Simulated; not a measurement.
# The hydrogen interstitial H_i (antibonding, by N) in GaN (P6_3mc) at charge +1

Aim: the structure, spin and electronic states of H_i (antibonding, by N) in GaN (P6_3mc) with charge +1. The model is a cell of 72 host atoms with 1 H put in.

Calculated with an electronic-structure code; plane-wave PAW DFT, r2SCAN; relaxation and single points of a defect supercell at fixed charge in a uniform background.

**1. Starting point**

The cell holds 73 atoms: 36 Ga, 36 N and 1 H. Its edges and angles: a = 9.263 Å, b = 9.263 Å, c = 10.057 Å, α = 90.0°, β = 90.0°, γ = 120.0°. It derives from GaN (space group P6_3mc). Nearest the centre at fractional (0.614, 0.562, 0.405): H73 at 0.00 Å, N35 at 1.00 Å, Ga58 at 1.81 Å, Ga34 at 1.81 Å, Ga33 at 1.83 Å, N67 at 2.34 Å, N43 at 2.34 Å, N60 at 2.68 Å. The cell carries charge +1.

As a file:

```xyz
73
Lattice="9.2633 0.0000 0.0000 -4.6317 8.0223 0.0000 0.0000 0.0000 10.0566" Properties=species:S:1:pos:R:3 pbc="T T T"
Ga    1.5439    0.8914    2.5097
Ga    0.0000    1.7827    5.0238
N     1.5439    0.8914    4.4043
N     0.0000    1.7827    1.8901
Ga    1.5439    0.8914    7.5380
Ga    0.0000    1.7827   10.0521
N     1.5439    0.8914    9.4326
N     0.0000    1.7827    6.9184
Ga    0.0000    3.5655    2.5097
Ga   -1.5439    4.4568    5.0238
N     0.0000    3.5655    4.4043
N    -1.5439    4.4568    1.8901
Ga    0.0000    3.5655    7.5380
Ga   -1.5439    4.4568   10.0521
N     0.0000    3.5655    9.4326
N    -1.5439    4.4568    6.9184
Ga   -1.5439    6.2395    2.5097
Ga   -3.0878    7.1309    5.0238
N    -1.5439    6.2395    4.4043
N    -3.0878    7.1309    1.8901
Ga   -1.5439    6.2395    7.5380
Ga   -3.0878    7.1309   10.0521
N    -1.5439    6.2395    9.4326
N    -3.0878    7.1309    6.9184
Ga    4.6317    0.8914    2.5097
Ga    3.0878    1.7827    5.0238
N     4.6317    0.8914    4.4043
N     3.0878    1.7827    1.8901
Ga    4.6317    0.8914    7.5380
Ga    3.0878    1.7827   10.0521
N     4.6317    0.8914    9.4326
N     3.0878    1.7827    6.9184
Ga    3.0878    3.5655    2.5097
Ga    1.5439    4.4568    5.0238
N     3.0878    3.5655    4.4043
N     1.5439    4.4568    1.8901
Ga    3.0878    3.5655    7.5380
Ga    1.5439    4.4568   10.0521
N     3.0878    3.5655    9.4326
N     1.5439    4.4568    6.9184
Ga    1.5439    6.2395    2.5097
Ga    0.0000    7.1309    5.0238
N     1.5439    6.2395    4.4043
N     0.0000    7.1309    1.8901
Ga    1.5439    6.2395    7.5380
Ga    0.0000    7.1309   10.0521
N     1.5439    6.2395    9.4326
N     0.0000    7.1309    6.9184
Ga    7.7194    0.8914    2.5097
Ga    6.1755    1.7827    5.0238
N     7.7194    0.8914    4.4043
N     6.1755    1.7827    1.8901
Ga    7.7194    0.8914    7.5380
Ga    6.1755    1.7827   10.0521
N     7.7194    0.8914    9.4326
N     6.1755    1.7827    6.9184
Ga    6.1755    3.5655    2.5097
Ga    4.6317    4.4568    5.0238
N     6.1755    3.5655    4.4043
N     4.6317    4.4568    1.8901
Ga    6.1755    3.5655    7.5380
Ga    4.6317    4.4568   10.0521
N     6.1755    3.5655    9.4326
N     4.6317    4.4568    6.9184
Ga    4.6317    6.2395    2.5097
Ga    3.0878    7.1309    5.0238
N     4.6317    6.2395    4.4043
N     3.0878    7.1309    1.8901
Ga    4.6317    6.2395    7.5380
Ga    3.0878    7.1309   10.0521
N     4.6317    6.2395    9.4326
N     3.0878    7.1309    6.9184
H     3.0878    4.5076    4.0771
```

The host's dielectric constants go in as inputs: (5.83, 5.83, 6.02) for the electrons alone, (10.10, 10.10, 11.19) with the ions, computed on the host (DFPT, PBEsol, on the r2SCAN cell), and a cell off the functional's own equilibrium shifts the ionic part.

The relaxed host is scaled by −3.0 % along all axes; the dielectric constants are those of the unstrained host.

The cell's shortest repeat is 9.3 Å.

**2. Geometry, r2SCAN**

Random displacements of about 0.05 Å break the site symmetry at the start, so that the relaxation can reach a distorted minimum if there is one. Forces are taken at one point at (¼, ¼, ¼). The cell holds 1 electron fewer than the neutral one, with a uniform background that keeps it neutral on the whole.

Contents of qp1.relax/input.yaml:

```yaml
crystal:
  lattice:
    - [3.08777437, 0.0, 0.0]
    - [-1.54388718, 2.67409104, 0.0]
    - [0.0, 0.0, 5.02831667]
  atoms:
    - { symbol: Ga, position: [0.66666667, 0.33333333, 0.49910624] }
    - { symbol: Ga, position: [0.33333333, 0.66666667, 0.99910624] }
    - { symbol: "N", position: [0.66666667, 0.33333333, 0.87589376] }
    - { symbol: "N", position: [0.33333333, 0.66666667, 0.37589376] }
  supercell: [3, 3, 2]
  defects:
    - { interstitial: { symbol: H, position: [0.614274, 0.561881, 0.405413] } }
total_charge: 1
basis:
  ecutwfc: 500
  xc_grid: 2
hamiltonian:
  xc: r2scan
  pseudopotentials: { kind: paw, paw: { folder: soft_1 } }
kpoints:
  mp_grid: { grid: [1, 1, 1], shift: [0.25, 0.25, 0.25] }
scf:
  occupations: { method: fixed }
  max_iter: 100
output:
  forces: true
  charged_corrections: { epsilon: [5.83, 5.83, 6.02], static_epsilon: [10.1, 10.1, 11.19] }
relax:
  f_tol: 0.02
  max_steps: 80
  random_displacement: { amplitude: 0.05, seed: 9255 }
checkpoint:
  write: "../qp1.relax.run"
  compress: false
  write_wavefunctions: true
  write_every: 100000
```

The run is started by

```bash
> dft run input.yaml --threads 8 --pin off --max-ram 15073MiB --backend cpu --events-out ev --progress --plain --runs-dir out
```

Numbers of over 12 decimals in the logs are rounded to 6 here.

The log of the run:

```text
[... repeated set-up lines and file paths are left out, and long positions are rounded to six places ...]
Engine: dft, aarch64-unknown-linux-gnu
Pseudopotentials: kind: paw
Pseudopotential: Ga, paw, valence charge 13, recommended cutoff 500 eV (meta_gga), soft_1/Ga.paw
Pseudopotential: N, paw, valence charge 5, recommended cutoff 500 eV (meta_gga), soft_1/N.paw
Pseudopotential: H, paw, valence charge 1, recommended cutoff 500 eV (meta_gga), soft_1/H.paw
Functional definition: r2SCAN
  parameter k0 = 0.174
  parameter k1 = 0.065
  parameter a1 = 4.9479
  exchange = r2scan_x(k0 = k0, k1 = k1, a1 = a1)
  correlation = r2scan_c
Crystal: 73 atoms, lattice volume = 747.338 Å³
Basis set: ecut = 500 eV, 18937 PW (Γ), exchange–correlation on 144×144×150 points (8 copies of the dense FFT grid, shifted against one another)
Bands: 397, of which v1, the nominal top of the filled ones, is band 324 counted from 1 (323 counted from 0)
Symmetry: 1 space group operations
k-points: 1
Non-local potential: Ga, projectors of the file, l = 0: 2, l = 1: 2, l = 2: 3, l = 3: 1
Non-local potential: N, projectors of the file, l = 0: 2, l = 1: 2, l = 2: 1
Non-local potential: H, projectors of the file, l = 0: 2, l = 1: 1
PAW form: soft (Blöchl's): semilocal exchange-correlation on the pseudo side does not see the compensation charge
PAW frozen core: Ga, regenerated for the run's functional (the file was generated under x = pbe(κ = 0.804, μ = 0.219515), c = pbe(β = 0.066725))
PAW frozen core: N, regenerated for the run's functional (the file was generated under x = pbe(κ = 0.804, μ = 0.219515), c = pbe(β = 0.066725))
PAW one-centre angular grid: Ga, 590 points (default); XC on 160 Gauss nodes
PAW one-centre angular grid: N, 302 points (default); XC on 160 Gauss nodes
PAW one-centre angular grid: H, 302 points (default); XC on 160 Gauss nodes
Initial density: superposition of atomic densities (chi_scale 0.1, normalization cell, long waves kept (reshape's long-wave potential 0.05 eV rms))
Initial wavefunctions: pseudopotential atomic-orbital guess
Functional: x = r2scan, c = r2scan; τ floored in thin density (d = 2e-4 eV/Å³)
SCF iter   1: F=—  HF=-150392.265274 eV  |F-HF|=—  |Δ(HF+E_count)|=         —  Δρ=1.33e-1  dr2=1.06e2  dr2_τ=1.32e1  ethr=3.10e-3  ⟨swp⟩=4.0  Hψ=1074  notcnv=0  defer=70
preconditioner: auto → Resta (q_TF=auto, 2.664 Å⁻¹)  ε∞=4.4  [insulator: Δε(μ)=5.018 eV  Ē_g=18.718 eV  n_scr=236 (ndim 8)  ℏωp=34.6 eV  f_vac=0.000  ε∞_Penn≈4.4]
SCF iter   2: F=—  HF=-150368.465305 eV  |F-HF|=—  |Δ(HF+E_count)|=    2.38e1  Δρ=5.65e-2  dr2=1.44e1  dr2_τ=1.47e0  ethr=3.10e-3  ⟨swp⟩=3.0  Hψ=765  notcnv=0  defer=71
SCF iter   3: F=—  HF=-150369.813147 eV  |F-HF|=—  |Δ(HF+E_count)|=    1.35e0  Δρ=1.96e-2  dr2=2.11e0  dr2_τ=1.24e-1  ethr=2.22e-3  ⟨swp⟩=2.0  Hψ=543  notcnv=0  defer=70
SCF iter   4: F=—  HF=-150369.733880 eV  |F-HF|=—  |Δ(HF+E_count)|=   7.93e-2  Δρ=4.38e-3  dr2=7.50e-2  dr2_τ=4.34e-3  ethr=3.26e-4  ⟨swp⟩=3.0  Hψ=657  notcnv=0  defer=71
SCF iter   5: F=—  HF=-150369.785560 eV  |F-HF|=—  |Δ(HF+E_count)|=   5.17e-2  Δρ=1.64e-3  dr2=1.78e-2  dr2_τ=2.13e-3  ethr=1.16e-5  ⟨swp⟩=3.0  Hψ=759  notcnv=0  defer=71
SCF iter   6: F=—  HF=-150369.773389 eV  |F-HF|=—  |Δ(HF+E_count)|=   1.22e-2  Δρ=4.57e-4  dr2=1.63e-3  dr2_τ=1.14e-4  ethr=2.75e-6  ⟨swp⟩=3.0  Hψ=766  notcnv=0  defer=71
SCF iter   7: F=—  HF=-150369.773070 eV  |F-HF|=—  |Δ(HF+E_count)|=   3.19e-4  Δρ=1.40e-4  dr2=9.83e-5  dr2_τ=1.86e-5  ethr=2.52e-7  ⟨swp⟩=2.0  Hψ=655  notcnv=0  defer=71
SCF iter   8: F=—  HF=-150369.773205 eV  |F-HF|=—  |Δ(HF+E_count)|=   1.34e-4  Δρ=5.56e-5  dr2=1.99e-5  dr2_τ=1.18e-6  ethr=1.54e-9  ⟨swp⟩=5.0  Hψ=1374  notcnv=0
SCF iter   9: F=-150369.773210 eV  HF=-150369.773212 eV  |F-HF|=2.01e-6  |Δ(HF+E_count)|=   7.40e-6  Δρ=2.17e-5  dr2=3.51e-6  dr2_τ=4.28e-7  ethr=1.54e-9  ⟨swp⟩=4.0  Hψ=1230  notcnv=0
SCF 1 converged in 9 iterations: F = -150369.773210 eV  dr2 = 3.51e-6
  greatest PAW one-centre occupation: 0.995 electrons in one spin orbital (limit 2), on the Ga atom at site 33 (counted from 0), in its partial waves of l = 2
relax step   1: F+E_penalty+E_count = -150369.77320995 eV  Δ(F+E_penalty+E_count) = +0.000e0 eV  max|allowed force component| = 6.447e0 eV/Å  Δτ_max = 0.0000 Å  (9 SCF iters, dr2 threshold 1.00e-5 eV, accepted)
[... the SCF cycles and remarks between the steps are left out from here to the last step ...]
relax step   2: F+E_penalty+E_count = -150372.79416505 eV  Δ(F+E_penalty+E_count) = -3.021e0 eV  max|allowed force component| = 2.606e0 eV/Å  Δτ_max = 0.1098 Å  (6 SCF iters, dr2 threshold 1.00e-4 eV, accepted)
relax step   3: F+E_penalty+E_count = -150372.80135594 eV  Δ(F+E_penalty+E_count) = -7.191e-3 eV  max|allowed force component| = 1.229e1 eV/Å  Δτ_max = 0.1149 Å  (7 SCF iters, dr2 threshold 1.00e-4 eV, accepted)
relax step   4: F+E_penalty+E_count = -150373.74186821 eV  Δ(F+E_penalty+E_count) = -9.405e-1 eV  max|allowed force component| = 1.345e0 eV/Å  Δτ_max = 0.1399 Å  (5 SCF iters, dr2 threshold 1.00e-4 eV, accepted)
relax step   5: F+E_penalty+E_count = -150373.76875298 eV  Δ(F+E_penalty+E_count) = -2.688e-2 eV  max|allowed force component| = 1.460e-1 eV/Å  Δτ_max = 0.0314 Å  (4 SCF iters, dr2 threshold 1.00e-4 eV, accepted)
relax step   6: F+E_penalty+E_count = -150373.77040347 eV  Δ(F+E_penalty+E_count) = -1.650e-3 eV  max|allowed force component| = 4.795e-2 eV/Å  Δτ_max = 0.0322 Å  (5 SCF iters, dr2 threshold 1.33e-6 eV, accepted)
relax step   7: F+E_penalty+E_count = -150373.77103184 eV  Δ(F+E_penalty+E_count) = -6.284e-4 eV  max|allowed force component| = 5.690e-2 eV/Å  Δτ_max = 0.0194 Å  (6 SCF iters, accepted)
SCF iter   1: F=—  HF=-150373.771375 eV  |F-HF|=—  |Δ(HF+E_count)|=         —  Δρ=3.60e-4  dr2=3.60e-4  dr2_τ=9.09e-4  ethr=3.02e-7  ⟨swp⟩=5.0  Hψ=1219  notcnv=0  defer=71
SCF iter   2: F=—  HF=-150373.771580 eV  |F-HF|=—  |Δ(HF+E_count)|=   2.05e-4  Δρ=1.88e-4  dr2=9.57e-5  dr2_τ=3.45e-6  ethr=5.55e-8  ⟨swp⟩=2.0  Hψ=725  notcnv=0  defer=68
SCF iter   3: F=—  HF=-150373.771346 eV  |F-HF|=—  |Δ(HF+E_count)|=   2.34e-4  Δρ=2.80e-5  dr2=4.79e-6  dr2_τ=8.43e-7  ethr=1.48e-8  ⟨swp⟩=2.0  Hψ=652  notcnv=0  defer=68
SCF iter   4: F=—  HF=-150373.771348 eV  |F-HF|=—  |Δ(HF+E_count)|=   1.17e-6  Δρ=1.25e-5  dr2=8.30e-7  dr2_τ=1.23e-7  ethr=7.39e-10  ⟨swp⟩=3.0  Hψ=684  notcnv=0  defer=68
SCF iter   5: F=—  HF=-150373.771348 eV  |F-HF|=—  |Δ(HF+E_count)|=  7.28e-10  Δρ=4.16e-6  dr2=1.14e-7  dr2_τ=4.99e-9  ethr=1.28e-10  ⟨swp⟩=2.0  Hψ=653  notcnv=0  defer=68
SCF iter   6: F=-150373.771348 eV  HF=-150373.771348 eV  |F-HF|=1.18e-8  |Δ(HF+E_count)|=   1.07e-8  Δρ=1.50e-6  dr2=1.45e-8  dr2_τ=1.30e-9  ethr=1.54e-11  ⟨swp⟩=4.0  Hψ=1332  notcnv=0
SCF 8 converged in 6 iterations: F = -150373.771348 eV  dr2 = 1.45e-8
relax step   8: F+E_penalty+E_count = -150373.77134750 eV  Δ(F+E_penalty+E_count) = -3.157e-4 eV  max|allowed force component| = 6.546e-3 eV/Å  Δτ_max = 0.0067 Å  (6 SCF iters, accepted)
NSCF: frozen V_eff on 1 k-points
the band table was solved once a step of the walk had ended and its energy, with any forces and stress, was formed, with the checks that follow a solve (1499 applications of the Hamiltonian). They found nothing against the state; [...]
iter 1 solved again at ethr=2.25e-12 eV; its pass at ethr=3.10e-3 eV (dr2=1.46e-8 eV) is discarded
SCF iter   1: F=—  HF=-150373.771348 eV  |F-HF|=—  |Δ(HF+E_count)|=         —  Δρ=1.50e-6  dr2=1.45e-8  dr2_τ=1.30e-9  ethr=2.25e-12  ⟨swp⟩=2.0  Hψ=1394  notcnv=0
SCF iter   2: F=-150373.771348 eV  HF=-150373.771348 eV  |F-HF|=1.40e-9  |Δ(HF+E_count)|=   2.65e-9  Δρ=7.24e-7  dr2=4.03e-9  dr2_τ=1.84e-10  ethr=2.24e-12  ⟨swp⟩=4.0  Hψ=1062  notcnv=0
SCF 9 converged in 2 iterations: F = -150373.771348 eV  dr2 = 4.03e-9
NSCF: frozen V_eff on 1 k-points
the band table was solved once a step of the walk had ended and its energy, with any forces and stress, was formed, with the checks that follow a solve (1123 applications of the Hamiltonian). They found nothing against the state; [...]
SCF converged after 2 iterations
Free energy (F): -150373.771348 eV
Harris-Foulkes:  -150373.771348 eV  (|F-HF|=1.40e-9)
Internal energy: -150373.771348 eV  (E = F + TS)
E sigma→0 (E₀):  -150373.771348 eV
Fermi energy:    10.606840 eV
--- Per-component energies (eV) ---
  E_band       = 291.462847
  E_kinetic    = 8807.854277
  E_local      = -48348.375171  (includes V_loc(G=0)·N_el)
  E_nonlocal   = -1900.147656
  E_hartree    = 31426.448704
  E_xc         = -4224.579410
  E_vxc        = -5115.025158  (∫ρ·V_xc dr)
  E_paw        = -77100.257198  (= ΣΔE_a)
  E_vpaw       = -16282.897078  (= ΣTr[D̂ρ^β])
  E_aug_tail   = 0.001287  (compensation charges beyond the density's cutoff)
  E_vtau       = 277.154726  (kinetic-family band-sum trace: ∫τ·v_τ [+ j·A + Jᵃ·Aᵃ] dr)
  E_ewald      = -59010.141496
  E_core_change = -24.574685  (= ΣΔE_core)
  E_smearing   = -0.000000  (= −TS)
  E_closure    = -0.000000  (closes the sum)
  E_deformation_potential = 19.866015  (in the stress; not in F)
  Σ components = -150373.771348   (vs F -150373.771348, Δ=0.00e0)
--- Forces (eV/Å), atoms counted from 1 ---
  atom   1  Ga     0.00139808     0.00017558    -0.00023269
  atom   2  Ga     0.00106396    -0.00108495     0.00009323
  [... 30 atoms left out ...]
  atom  33  Ga     0.00133951    -0.00480874    -0.00102548
  atom  34  Ga     0.00446827     0.00338394     0.00021115
  atom  35  N     -0.00067589     0.00608547     0.00569071
  atom  36  N     -0.00098786     0.00139373     0.00035366
  [... 6 atoms left out ...]
  atom  43  N      0.00192764    -0.00224480    -0.00071235
  [... 14 atoms left out ...]
  atom  58  Ga    -0.00653951     0.00544161    -0.00368685
  [... 1 atom left out ...]
  atom  60  N      0.00035865    -0.00020684    -0.00036225
  [... 5 atoms left out ...]
  atom  66  Ga     0.00145301    -0.00532006    -0.00168270
  atom  67  N      0.00260395    -0.00149011     0.00038091
  [... 5 atoms left out ...]
  atom  73  H      0.00105870    -0.00090892     0.00164880
  max |Σ_I F_I| component: 6.02e-3 eV/Å
--- Charged-cell corrections in eV (Makov–Payne, q = +1.000 e, ε = [10.100, 10.100, 11.190]) ---
  F (periodic)     = -150373.771348  (uncorrected; the corrections below are reported, never added to it)
  E_corr1          = +0.216368  (monopole, q²α_M/2ε̄L, of the cell on which ε is isotropic)
  F Makov-Payne    = -150373.554979  (F + E_corr1; no measured alignment; for a localised charge, not one spread in a band: unchecked)
  no potential alignment in this run, which stands beside a crystal: run the host's input off dft write-host-input, and read the two finished runs by dft place-levels (neither reads a slab, a wire or a sheet, whose cell leaves a vacuum)
--- Band table (eV) ---
  k-point 0: bands = ["-7.4537", "-6.3838", "-6.1746", "-6.1368", [... 389 left out ...] "20.7468", "20.7675", "20.8340", "21.0257"]
--- Relaxed structure (8 steps of the walk, 8 accepted, 0 SCFs on fresh bases) ---
  F+E_penalty+E_count = -150373.77134750 eV   max|allowed force component| = 6.546e-3 eV/Å
  atoms:
    - { symbol: Ga, position: [0.219549, 0.108345, 0.247843] }
    - { symbol: Ga, position: [0.108006, 0.220743, 0.499775] }
    [... 30 atoms left out ...]
    - { symbol: Ga, position: [0.551940, 0.436229, 0.235395] }
    - { symbol: Ga, position: [0.431192, 0.557139, 0.506981] }
    - { symbol: N, position: [0.563971, 0.460582, 0.433427] }
    - { symbol: N, position: [0.443423, 0.552927, 0.187578] }
    [... 6 atoms left out ...]
    - { symbol: N, position: [0.553633, 0.775722, 0.438004] }
    [... 14 atoms left out ...]
    - { symbol: Ga, position: [0.793074, 0.557201, 0.507523] }
    [... 1 atom left out ...]
    - { symbol: N, position: [0.777202, 0.553068, 0.187481] }
    [... 5 atoms left out ...]
    - { symbol: Ga, position: [0.776758, 0.887893, 0.500624] }
    - { symbol: N, position: [0.887445, 0.775521, 0.437781] }
    [... 5 atoms left out ...]
    - { symbol: H, position: [0.626742, 0.582810, 0.401204] }
```

Wall time 2.2 min (8 threads of Arm Neoverse V1, shared host); peak memory 2.7 GiB; 16 min of CPU time.

Relaxation path:

```csv
step,energy less that of the first step (eV),largest force component (eV/Å)
1,0.0000,6.4472
2,-3.0210,2.6060
3,-3.0281,12.2924
4,-3.9687,1.3452
5,-3.9955,0.1460
6,-3.9972,0.0480
7,-3.9978,0.0569
8,-3.9981,0.0065
```

The atoms that moved most (Å, from the sites as typed, ahead of the random displacement, the mean shift of all atoms taken out):

```csv
atom,dx,dy,dz,length
H73,0.018,0.170,-0.037,0.175
Ga58,0.133,0.015,0.085,0.159
Ga34,-0.131,0.015,0.080,0.154
Ga33,0.004,-0.064,-0.137,0.152
N35,0.003,0.131,-0.040,0.137
N28,0.002,-0.058,-0.017,0.060
N64,0.015,0.001,0.041,0.044
N32,0.003,0.032,-0.026,0.041
```

The largest force component ends at 0.0065 eV/Å, within the tolerance of 0.02 eV/Å. The energy fell by 4.00 eV, counted from the randomly displaced start.

Neighbours of H73 at the end:

```csv
atom,distance (Å)
N35,1.033
Ga58,1.985
Ga34,2.010
Ga33,2.040
N67,2.201
N43,2.236
Ga66,2.644
N60,2.650
N36,2.666
Ga65,2.667
Ga41,2.683
```

(Continued in part 2 of 2.)

[Logs are printed without paths, hosts, clocks, repeated set-up lines and the standing remarks that a program may print on its own settings, such as how far it seeks lower states.]

[Hosts, paths, dates, database ids (printed as entryN), source tags and the programs' standing remarks are cut or masked in the printed files.]

[A defect's name tells the site on which it was built; relaxed atoms can leave that site.]

[For some hosts the program warned that the k-mesh of the response run may be too coarse for force constants and the static dielectric constant; such warnings are not shown here.]
